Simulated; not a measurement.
Entries from a set of simulations; values are calculated unless marked as measured.

### BS4N (model structure): optical spectrum from first principles

The structure is tetragonal, space group I-4 (No. 82). The conventional cell has a = 5.161 Å, b = 5.161 Å, c = 7.502 Å, α = 90.00°, β = 90.00°, γ = 90.00°. Nearest to S lie 1 N at 1.87 Å and 1 B at 1.91 Å. Nearest to N lie 4 S at 1.87 Å. B has 4 S at 1.91 Å nearest. Farther neighbours and most contacts between anions are not listed.

| Quantity | Value |
| --- | --- |
| method | DFT, PBE, plane-wave PAW, default files, scalar-relativistic, independent-particle optical response without local fields (and 2 further levels or steps) |
| program | unnamed code |
| settings of one run | response mesh 8×8×8, line width 0.1 eV, cutoff 420 eV, Gaussian occupations, smearing width 0.02 eV, geometry relaxed |
| cost | 3 runs, 2.5 min in all on 2 threads of Arm Neoverse V2, shared host (the runs of this entry) |
| notes | The structure was built from a prototype and need not be the compound’s stable phase. Excitons and phonon-assisted transitions are missing, and so are local fields; PBE gaps are as a rule too small, which pulls the onset down and ε∞ up. The gap is indirect (0.16 eV), so absorption without phonons can begin only at the direct gap of 0.29 eV. The absorption coefficient passes 10⁴ cm⁻¹ only at 0.95 eV, 0.66 eV above the least direct gap: the lowest transitions are weak or forbidden for this polarisation, or few states take part. Distinct maxima of Im ε, read by a parabola through the highest points, lie at 3.05 eV (9.6), 3.55 eV (12), 4.28 eV (13) and 6.35 eV (9.2) for E ∥ x or y. |
| gap on the path | 0.159 eV |
| least direct gap on the path | 0.288 eV |
| electronic dielectric constant ε∞, mean over x, y and z (by symmetry where fewer were run) (independent particles) | 10.5 |
| absorption onset, first axis (α over 10⁴ cm⁻¹, or the direct gap if that lies higher) | 0.950 eV |
| main peak of Im epsilon, first axis | 4.28 eV |
| photocurrent from vertical transitions in a film 500 nm thick on a perfect mirror (two passes), AM1.5G, no front reflection, all carriers collected | 55.1 mA/cm² |

At this level (PBE, independent particles) BS4N has a mean ε∞ = 10.5 and n = 3.31 at 1550 nm (E ∥ x); absorption sets in near 0.9 eV, and Im ε peaks at 4.3 eV (E ∥ x). The cell shrank by 15.3 % in volume.

[Hosts, paths, dates, database ids (printed as entryN), source tags and the programs' standing remarks are cut or masked in the printed files.]
